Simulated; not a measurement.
**Where V_Hf puts its levels in the gap of HfO2 (P2_1/c)**

Wanted: the transition levels of a vacancy in HfO2 (P2_1/c), from a cell of 96 host atoms with 1 Hf taken out.

Main program and level: unnamed code; place-levels on r2SCAN runs: charge-transition levels and formation energies with image-charge correction and potential alignment at the atomic sites; PAW set soft_1.

### 1. Starting point

The cell holds 95 atoms: 31 Hf and 64 O. Cell: a = 10.229 Å, b = 10.363 Å, c = 10.593 Å, α = 90.0°, β = 99.5°, γ = 90.0°. It derives from HfO2 (space group P2_1/c). Nearest the centre at fractional (0.638, 0.521, 0.604): O92 at 2.04 Å, O22 at 2.05 Å, O68 at 2.14 Å, O84 at 2.14 Å, O90 at 2.16 Å, O53 at 2.24 Å, O89 at 2.25 Å, Hf2 at 3.31 Å.

Screening for the image-charge correction: ε∞ = principal values (4.69, 5.07, 5.10), ε0 = principal values (14.94, 18.84, 20.97), from a response run on this crystal (DFPT, PBEsol) at that run's own cell.

The cell's shortest repeat is 10.2 Å.

### 2. The runs of each charge state

Levels follow from differences of total energies between charge states, each relaxed by itself.

Each atom starts 0.05 Å or so off its site in a random direction. Forces are taken at one point at (¼, ¼, ¼). The cell holds 4 electrons more than the neutral one, with a uniform background that keeps it neutral on the whole.

The sampling was tested on the host first: at the k-points planned (1x1x1 shifted 0.25 0.25 0.25) its energy lies 0.000 eV an atom from the dense-mesh value, under the bound of 0.02 eV set for this test; that bounds the host's error, not the defect's.

One of the inputs; charge, spin and start change from state to state.

The input, qm4.relax/input.yaml:

```yaml
crystal:
  lattice:
    - [5.1147261, 0.0, 0.00439019]
    - [0.0, 5.18131446, 0.0]
    - [-0.87521973, 0.0, 5.22383692]
  atoms:
    - { symbol: Hf, position: [0.27617736, 0.45817268, 0.70826145] }
    - { symbol: Hf, position: [0.72382264, 0.95817268, 0.79173855] }
    - { symbol: Hf, position: [0.72382264, 0.54182732, 0.29173855] }
    - { symbol: Hf, position: [0.27617736, 0.04182732, 0.20826145] }
    - { symbol: O, position: [0.44799702, 0.74237159, 0.97842199] }
    - { symbol: O, position: [0.55200298, 0.24237159, 0.52157801] }
    - { symbol: O, position: [0.55200298, 0.25762841, 0.02157801] }
    - { symbol: O, position: [0.44799702, 0.75762841, 0.47842199] }
    - { symbol: O, position: [0.06994267, 0.3334755, 0.34426316] }
    - { symbol: O, position: [0.93005733, 0.8334755, 0.15573684] }
    - { symbol: O, position: [0.93005733, 0.6665245, 0.65573684] }
    - { symbol: O, position: [0.06994267, 0.1665245, 0.84426316] }
  supercell: [2, 2, 2]
  defects: [{ vacancy: 87 }]
total_charge: -4
basis:
  ecutwfc: 500
  xc_grid: 2
hamiltonian:
  xc: r2scan
  pseudopotentials: { kind: paw, paw: { folder: soft_1 } }
kpoints:
  mp_grid: { grid: [1, 1, 1], shift: [0.25, 0.25, 0.25] }
scf:
  occupations: { method: fixed }
  max_iter: 100
output:
  forces: true
  charged_corrections:
    epsilon: [[5.04, 0.0, 0.14], [0.0, 5.07, 0.0], [0.14, 0.0, 4.75]]
    static_epsilon: [[20.65, 0.0, 1.35], [0.0, 18.84, 0.0], [1.35, 0.0, 15.26]]
relax:
  f_tol: 0.02
  max_steps: 80
  random_displacement: { amplitude: 0.05, seed: 2602 }
checkpoint:
  write: "../qm4.relax.run"
  compress: false
  write_wavefunctions: true
  write_every: 100000
```

Launch:

```console
$ dft run input.yaml --threads 10 --pin off --max-ram 37683MiB --backend cuda --events-out ev --progress --plain --runs-dir out
```

The relaxed structure is kept and the sampling changed to a 2×2×2 shifted mesh.

The run of this state that the levels use, under r2SCAN:

The input, qm4.point/input.yaml:

```yaml
crystal:
  checkpoint: "../qm4.relax.run"
  host: checkpoint
total_charge: -4
basis:
  ecutwfc: 500
  xc_grid: 2
hamiltonian:
  xc: r2scan
  pseudopotentials: { kind: paw, paw: { folder: soft_1 } }
kpoints:
  mp_grid: { grid: [2, 2, 2], shift: [0.5, 0.5, 0.5] }
scf:
  occupations: { method: fermi_dirac, width: 0.01 }
  max_iter: 100
output:
  forces: true
  eigenvalues: true
  charged_corrections:
    epsilon: [[5.04, 0.0, 0.14], [0.0, 5.07, 0.0], [0.14, 0.0, 4.75]]
    static_epsilon: [[20.65, 0.0, 1.35], [0.0, 18.84, 0.0], [1.35, 0.0, 15.26]]
    defect_position: [0.638089, 0.520914, 0.604131]
  eigenstates: { localisation: true }
  populations: true
checkpoint:
  read: "../qm4.relax.run"
  write: "../qm4.point.run"
  compress: false
  write_wavefunctions: false
  write_every: 100000
```

Relaxations under r2SCAN at one point at (¼, ¼, ¼); times on 1 × NVIDIA H100 80GB HBM3 with 10 threads of AMD EPYC 7R13 (Zen 3), shared host:

| charge | moment (μB) | occupations | outcome | steps | largest displacement against the far atoms (Å) | time |
| --- | --- | --- | --- | --- | --- | --- |
| −4 | 0 | fixed | converged | 6 | 0.31 | 13 s |
| −3 | 1 | fixed | converged | 9 | 0.37 | 29 s |
| −2 | 0 | fixed | converged | 11 | 0.33 | 27 s |
| −2 | 2 | fixed | converged | 9 | 0.34 | 32 s |
| −1 | 1 | fixed | converged | 15 | 0.45 | 47 s |
| −1 | 3 | fixed | converged | 11 | 0.40 | 35 s |
| 0 | 0 | fixed | not converged | - | - | 7.2 s |
| 0 | 0 | fermi-dirac | converged | 11 | 0.37 | 23 s |
| 0 | 2 | fixed | converged | 12 | 0.48 | 42 s |

Single points under r2SCAN at a 2×2×2 shifted mesh; times on 1 × NVIDIA H100 80GB HBM3 with 10 threads of AMD EPYC 7R13 (Zen 3), shared host:

| charge | moment (μB) | occupations | outcome | time |
| --- | --- | --- | --- | --- |
| −4 | 0 | fermi-dirac | converged | 11 s |
| −3 | 1 | fermi-dirac | converged | 30 s |
| −2 | 0 | fermi-dirac | converged | 14 s |
| −2 | 2 | fermi-dirac | converged | 28 s |
| −1 | 1 | fermi-dirac | converged | 27 s |
| −1 | 3 | fermi-dirac | converged | 29 s |
| 0 | 0 | fermi-dirac | converged | 14 s |
| 0 | 2 | fermi-dirac | converged | 31 s |

Distances (Å) from the ideal centre to the nearest atoms after relaxation with r2SCAN:

| charge | moment (μB) | 1. | 2. | 3. | 4. | 5. | 6. |
| --- | --- | --- | --- | --- | --- | --- | --- |
| −4 | 0 | O 2.14 | O 2.18 | O 2.34 | O 2.38 | O 2.42 | O 2.43 |
| −3 | 1 | O 2.12 | O 2.17 | O 2.34 | O 2.37 | O 2.41 | O 2.42 |
| −2 | 0 | O 2.12 | O 2.22 | O 2.32 | O 2.40 | O 2.42 | O 2.42 |
| −2 | 2 | O 2.05 | O 2.26 | O 2.30 | O 2.32 | O 2.41 | O 2.44 |
| −1 | 1 | O 2.12 | O 2.22 | O 2.31 | O 2.38 | O 2.40 | O 2.44 |
| −1 | 3 | O 2.12 | O 2.21 | O 2.31 | O 2.38 | O 2.40 | O 2.44 |
| 0 | 0 | O 2.12 | O 2.24 | O 2.32 | O 2.39 | O 2.41 | O 2.43 |
| 0 | 2 | O 2.10 | O 2.20 | O 2.29 | O 2.37 | O 2.38 | O 2.43 |

### 3. Levels against the band edges, r2SCAN

A charged cell interacts with its images and the background, and its potential has another zero than the host's. place-levels removes the first by a point-charge model, screened by the static dielectric constant since the ions have relaxed around the charge, and the second by comparing potentials at atoms far from the defect.

The host is a run of the defect-free crystal in the same cutoffs, grids and k-points, so that basis and sampling errors cancel in part in the differences. Its band edges come from a run of the primitive cell that searches the zone for them. The host is run in a cell of 24 atoms on a matching mesh. Chemical potentials are energies per atom of Hf (hcp), run with the same functional and cutoff.

The input, levels.point.yaml:

```yaml
host:
  run: host.point.run
  levels_from: { run: edges.point.run }
states: [qm4.point.run, qm3_M1.point.run, qm2.point.run, qm2_M2.point.run, qm1_M1.point.run, qm1_M3.point.run, q0.point.run, q0_M2.point.run]
geometry_from:
  qm4.point.run: qm4.relax.run
  qm3_M1.point.run: qm3_M1.relax.run
  qm2.point.run: qm2.relax.run
  qm2_M2.point.run: qm2_M2.relax.run
  qm1_M1.point.run: qm1_M1.relax.run
  qm1_M3.point.run: qm1_M3.relax.run
  q0.point.run: q0.relax_smeared.run
  q0_M2.point.run: q0_M2.relax.run
  host.point.run: host.relax.run
chemical_potentials:
  Hf:
    energy: -15733.791958
    dataset: "<sha256 of the dataset>"
epsilon:
  - [5.04, 0.0, 0.14]
  - [0.0, 5.07, 0.0]
  - [0.14, 0.0, 4.75]
static_epsilon:
  - [20.65, 0.0, 1.35]
  - [0.0, 18.84, 0.0]
  - [1.35, 0.0, 15.26]
vertical:
  - { from: qm4.point.run, to: qm4.point_neutral.run }
  - { from: qm3_M1.point.run, to: qm3_M1.point_neutral.run }
  - { from: qm2.point.run, to: qm2.point_neutral.run }
  - { from: qm2_M2.point.run, to: qm2_M2.point_neutral.run }
  - { from: qm1_M1.point.run, to: qm1_M1.point_neutral.run }
  - { from: qm1_M3.point.run, to: qm1_M3.point_neutral.run }
```

Launch:

```console
$ dft place-levels levels.point.yaml -- --threads 10 --pin off --max-ram 37683MiB
```

Numbers of over 12 decimals in the logs are rounded to 6 here.

What it wrote:

```text
[... repeated set-up lines and file paths are left out, and long positions are rounded to six places ...]
(0/-1) 0.123 eV above the valence edge, 4.473 eV under the conduction edge
(-1/-2) 0.578 eV above the valence edge, 4.018 eV under the conduction edge
(-2/-3) 0.860 eV above the valence edge, 3.736 eV under the conduction edge
(-3/-4) 0.952 eV above the valence edge, 3.644 eV under the conduction edge
formation energy of charge 0: +17.724 eV with the Fermi level at the valence edge
formation energy of charge -1: +17.847 eV with the Fermi level at the valence edge
formation energy of charge -2: +18.425 eV with the Fermi level at the valence edge
formation energy of charge -3: +19.285 eV with the Fermi level at the valence edge
formation energy of charge -4: +20.237 eV with the Fermi level at the valence edge
vertical -4 to 0: no energy, since no alignment is typed
  the change from vertical[0].from (qm4.point.run) to vertical[0].to (qm4.point_neutral.run): by its potential at epsilon [[5.04, 0, 0.14], [0, 5.07, 0], [0.14, 0, 4.75]] it stands at 0.628 0.553 0.615, with an rms radius of about 6.1 Å (3.7 3.4 3.4 Å across [...]
vertical -3 to 0: no energy, since no alignment is typed
  the change from vertical[1].from (qm3_M1.point.run) to vertical[1].to (qm3_M1.point_neutral.run): by its potential at epsilon [[5.04, 0, 0.14], [0, 5.07, 0], [0.14, 0, 4.75]] it stands at 0.790 0.540 0.714, with an rms radius of about 6.5 Å (4.1 3.9 3.2 Å [...]
vertical -2 to 0: no energy, since no alignment is typed
  the change from vertical[2].from (qm2.point.run) to vertical[2].to (qm2.point_neutral.run): by its potential at epsilon [[5.04, 0, 0.14], [0, 5.07, 0], [0.14, 0, 4.75]] it stands at 0.866 0.548 0.634, with an rms radius of about 6.1 Å (3.6 3.6 3.4 Å across [...]
vertical -2 to 0: no energy, since no alignment is typed
  the change from vertical[3].from (qm2_M2.point.run) to vertical[3].to (qm2_M2.point_neutral.run): by its potential at epsilon [[5.04, 0, 0.14], [0, 5.07, 0], [0.14, 0, 4.75]] it stands at 0.912 0.440 0.304, with an rms radius of about 6.5 Å (3.3 3.6 4.2 Å [...]
vertical -1 to 0: no energy, since no alignment is typed
  the change from vertical[4].from (qm1_M1.point.run) to vertical[4].to (qm1_M1.point_neutral.run): by its potential at epsilon [[5.04, 0, 0.14], [0, 5.07, 0], [0.14, 0, 4.75]] it stands at 0.959 0.080 0.966, with an rms radius of about 4.4 Å (2.1 2.8 2.7 Å [...]
vertical -1 to 0: no energy, since no alignment is typed
  the change from vertical[5].from (qm1_M3.point.run) to vertical[5].to (qm1_M3.point_neutral.run): by its potential at epsilon [[5.04, 0, 0.14], [0, 5.07, 0], [0.14, 0, 4.75]] it stands at 0.957 0.074 0.966, with an rms radius of about 4.3 Å (2.1 2.8 2.6 Å [...]
[...]
of states[6] (q0.point.run): its displacements don't fall off away from the defect: farther atoms stand 0.017 Å off the host's places. [...]
  of states[4] (qm1_M1.point.run): it parts from the run at its places by a charge that spreads by about 2.8 Å along one vector (1.8 Å or more is wide), by its potential at epsilon [[5.04, 0, 0.14], [0, 5.07, 0], [0.14, 0, 4.75]], taken for that of held ions [...]
  of states[2] (qm2.point.run): it parts from the run at its places by a charge that spreads by about 3.6 Å along one vector (1.7 Å or more is wide), by its potential at epsilon [[5.04, 0, 0.14], [0, 5.07, 0], [0.14, 0, 4.75]], taken for that of held ions [...]
  of vertical[0].from (qm4.point.run): its displacements don't fall off away from the defect: farther atoms stand 0.023 Å off the host's places. [...]
  vertical[0].to (qm4.point_neutral.run): levels filled in part (TS 0.015 eV): its energy is of no whole electron's
  of vertical[0].to (qm4.point_neutral.run): its displacements don't fall off away from the defect: farther atoms stand 0.023 Å off the host's places. [...]
  of vertical[1].from (qm3_M1.point.run): its displacements don't fall off away from the defect: farther atoms stand 0.022 Å off the host's places. [...]
  vertical[1].to (qm3_M1.point_neutral.run): levels filled in part (TS 0.014 eV): its energy is of no whole electron's
  of vertical[1].to (qm3_M1.point_neutral.run): its displacements don't fall off away from the defect: farther atoms stand 0.022 Å off the host's places. [...]
  vertical[2].from (qm2.point.run): levels filled in part (TS 0.010 eV): its energy is of no whole electron's
  of vertical[2].from (qm2.point.run): its displacements don't fall off away from the defect: farther atoms stand 0.019 Å off the host's places. [...]
  vertical[2].to (qm2.point_neutral.run): levels filled in part (TS 0.014 eV): its energy is of no whole electron's
  of vertical[2].to (qm2.point_neutral.run): its displacements don't fall off away from the defect: farther atoms stand 0.019 Å off the host's places. [...]
  of vertical[3].from (qm2_M2.point.run): its displacements don't fall off away from the defect: farther atoms stand 0.026 Å off the host's places. [...]
  vertical[3].to (qm2_M2.point_neutral.run): levels filled in part (TS 0.019 eV): its energy is of no whole electron's
  of vertical[3].to (qm2_M2.point_neutral.run): its displacements don't fall off away from the defect: farther atoms stand 0.026 Å off the host's places. [...]
  of vertical[4].from (qm1_M1.point.run): its displacements don't fall off away from the defect: farther atoms stand 0.029 Å off the host's places. [...]
  vertical[4].to (qm1_M1.point_neutral.run): levels filled in part (TS 0.012 eV): its energy is of no whole electron's
  of vertical[4].to (qm1_M1.point_neutral.run): its displacements don't fall off away from the defect: farther atoms stand 0.029 Å off the host's places. [...]
  of vertical[5].from (qm1_M3.point.run): its displacements don't fall off away from the defect: farther atoms stand 0.029 Å off the host's places. [...]
  vertical[5].to (qm1_M3.point_neutral.run): levels filled in part (TS 0.012 eV): its energy is of no whole electron's
  of vertical[5].to (qm1_M3.point_neutral.run): its displacements don't fall off away from the defect: farther atoms stand 0.029 Å off the host's places. [...]
```

It took 0.89 s on 10 threads of AMD EPYC 7R13 (Zen 3), shared host.

Levels between the charges placed, in eV above the valence top:

|  | gap (eV) | (0/−1) | (−1/−2) | (−2/−3) | (−3/−4) |
| --- | --- | --- | --- | --- | --- |
| r2SCAN | 4.60 | 0.12 | 0.58 | 0.86 | 0.95 |

Corrections by state:

| charge | moment (μB) | image terms and alignment (eV) | band filling (eV) | ε used | over the lowest of its charge, as the program ranks them, band filling apart (eV) |
| --- | --- | --- | --- | --- | --- |
| 0 | 2.0 | 0.000 | - | - | 0.000 |
| −1 | 3.0 | 0.578 | - | principal values (14.94, 18.84, 20.97) | 0.000 |
| −2 | 2.0 | 1.317 | - | principal values (14.94, 18.84, 20.97) | 0.000 |
| −3 | 1.0 | 2.194 | - | principal values (14.94, 18.84, 20.97) | 0.000 |
| −4 | 0.0 | 3.263 | - | principal values (14.94, 18.84, 20.97) | 0.000 |
| 0 | 0.0 | 0.000 | - | - | 1.222 |
| −1 | 1.0 | 0.578 | - | principal values (14.94, 18.84, 20.97) | 0.010 |
| −2 | 0.0 | 1.367 | - | principal values (14.94, 18.84, 20.97) | 0.747 |

The charged structures listed were also run neutral, and place-levels reads from each pair, by the potential or the spins, how wide the charge is by which they differ; that can be the carrier of either run.

| charge | rms radius (Å) | spread where it is widest against the cell (Å) | wide from (Å) | reading |
| --- | --- | --- | --- | --- |
| −1 | 4.3 | 2.75 | 1.79 | wide |
| −2 | 6.5 | 4.18 | 1.81 | wide |
| −3 | 6.5 | 4.06 | 1.75 | wide |
| −4 | 6.1 | 3.74 | 1.75 | wide |

The neutral runs of these pairs need not share the spin of the lowest neutral state, and very wide values only mean spread over the cell.

From the program's caveats on the states, each cut to its opening words:

- charge 0 (2 μB): the far atoms show a dipole or second moment of the defect's charge, for which the correction takes or leaves out 0.082 eV: further moments aren't read, and [...]
- charge 0 (2 μB), −2: its displacements don't fall off away from the defect: farther atoms stand 0.019 Å off the host's places
- charge 0 (2 μB), −1 (3 μB), −2 (2 μB), −3 (1 μB), −1 (1 μB): flagged: stability check not made
- charge −1 (3 μB), −1 (1 μB): it parts from the run at its places by a charge that spreads by about 2.8 Å along one vector (1.8 Å or more is wide), by its potential at epsilon [[5.04, 0, [...]
- charge −1 (3 μB): the far atoms show a dipole or second moment of the defect's charge, for which the correction takes or leaves out 0.137 eV: further moments aren't read, and [...]
- charge −1 (3 μB), −1 (1 μB): its displacements don't fall off away from the defect: farther atoms stand 0.029 Å off the host's places
- charge −2 (2 μB): it parts from the run at its places by a charge that spreads by about 4.2 Å along one vector (1.8 Å or more is wide), by its potential at epsilon [[5.04, 0, [...]
- charge −2 (2 μB): the far atoms show a dipole or second moment of the defect's charge, for which the correction takes or leaves out 0.074 eV: further moments aren't read, and [...]
- charge −2 (2 μB): its displacements don't fall off away from the defect: farther atoms stand 0.026 Å off the host's places
- charge −3 (1 μB): it parts from the run at its places by a charge that spreads by about 4.1 Å along one vector (1.7 Å or more is wide), by its potential at epsilon [[5.04, 0, [...]
- charge −3 (1 μB): its displacements don't fall off away from the defect: farther atoms stand 0.022 Å off the host's places
- charge −4: it parts from the run at its places by a charge that spreads by about 3.7 Å along one vector (1.7 Å or more is wide), by its potential at epsilon [[5.04, 0, [...]
- charge −4: its displacements don't fall off away from the defect: farther atoms stand 0.023 Å off the host's places
- charge 0: its displacements don't fall off away from the defect: farther atoms stand 0.017 Å off the host's places

Chemical potentials of the elements' reference phases, run alike. Formation energies (elemental references), with the Fermi level at the valence top and at the conduction bottom (gap 4.60 eV):

| charge | at valence top (eV) | at conduction bottom (eV) | correction included (eV) |
| --- | --- | --- | --- |
| 0 | 17.72 | 17.72 | 0.00 |
| −1 | 17.85 | 13.25 | 0.58 |
| −2 | 18.43 | 9.23 | 1.32 |
| −3 | 19.29 | 5.50 | 2.19 |
| −4 | 20.24 | 1.85 | 3.26 |

(Fermi level (eV), lowest formation energy (eV)): (0.00, 17.72), (0.42, 17.43), (0.83, 16.76), (1.25, 15.23), (1.67, 13.56), (2.09, 11.89), (2.51, 10.20), (2.93, 8.53), (3.34, 6.86), (3.76, 5.19), (4.18, 3.52), (4.60, 1.85)

### 4. Summary of results

```json
{"gap of the host": "4.60 eV (r2SCAN)", "level (0/minus 1)": "0.12 eV above the valence top", "level (minus 1/minus 2)": "0.58 eV above the valence top", "level (minus 2/minus 3)": "0.86 eV above the valence top", "level (minus 3/minus 4)": "0.95 eV above the valence top", "lowest of the charges placed, just above the valence top (0.02 eV)": "0", "lowest of the charges placed, just below the conduction bottom (0.02 eV)": "−4", "lowest formation energy at mid-gap of the charges run, elemental references": "11.05 eV"}
```

Of the charges placed (−4, −3, −2, −1 and 0), the lowest changes at 0.12 eV (0/−1), 0.58 eV (−1/−2), 0.86 eV (−2/−3) and 0.95 eV (−3/−4) above the valence top, in a gap of 4.60 eV. (0/−1), (−1/−2), (−2/−3) and (−3/−4) lie nearer to a band edge than the share of the finite-size correction in them (0.58, 0.74, 0.88 and 1.07 eV), and that correction holds for a localised charge alone. (0/−1) lies 0.12 eV from a band edge, less than the doubt on such levels. Charges above 0 and below −4 were not placed, so these runs say nothing of levels that involve them. States placed: 0 at 2 μB and 0 μB; −1 at 3 μB and 1 μB; −2 at 2 μB and 0 μB; −3 at 1 μB; −4 at 0 μB. Other spin states or structures, where not listed, weren't placed. Corrections reach 3.3 eV, so the cell is small for these charges and their levels are rough. What this leaves open: r2SCAN makes the gap too small and tends to spread out bound carriers; where a gas molecule sets a chemical potential or the host's formation energy, its binding is uncorrected; spin–orbit coupling, which can matter with heavy atoms, is left out; force components of up to 0.12 eV/Å remain in a run at the final settings.

[Logs are printed without paths, hosts, clocks, repeated set-up lines and the standing remarks that a program may print on its own settings, such as how far it seeks lower states.]

[Hosts, paths, dates, database ids (printed as entryN), source tags and the programs' standing remarks are cut or masked in the printed files.]

[Where a table of states has a column of steps, it counts the stored structures, which are thinned; the runs took as many ionic steps or more.]

[A defect's name tells the site on which it was built; relaxed atoms can leave that site.]

[For some hosts the program warned that the k-mesh of the response run may be too coarse for force constants and the static dielectric constant; such warnings are not shown here.]
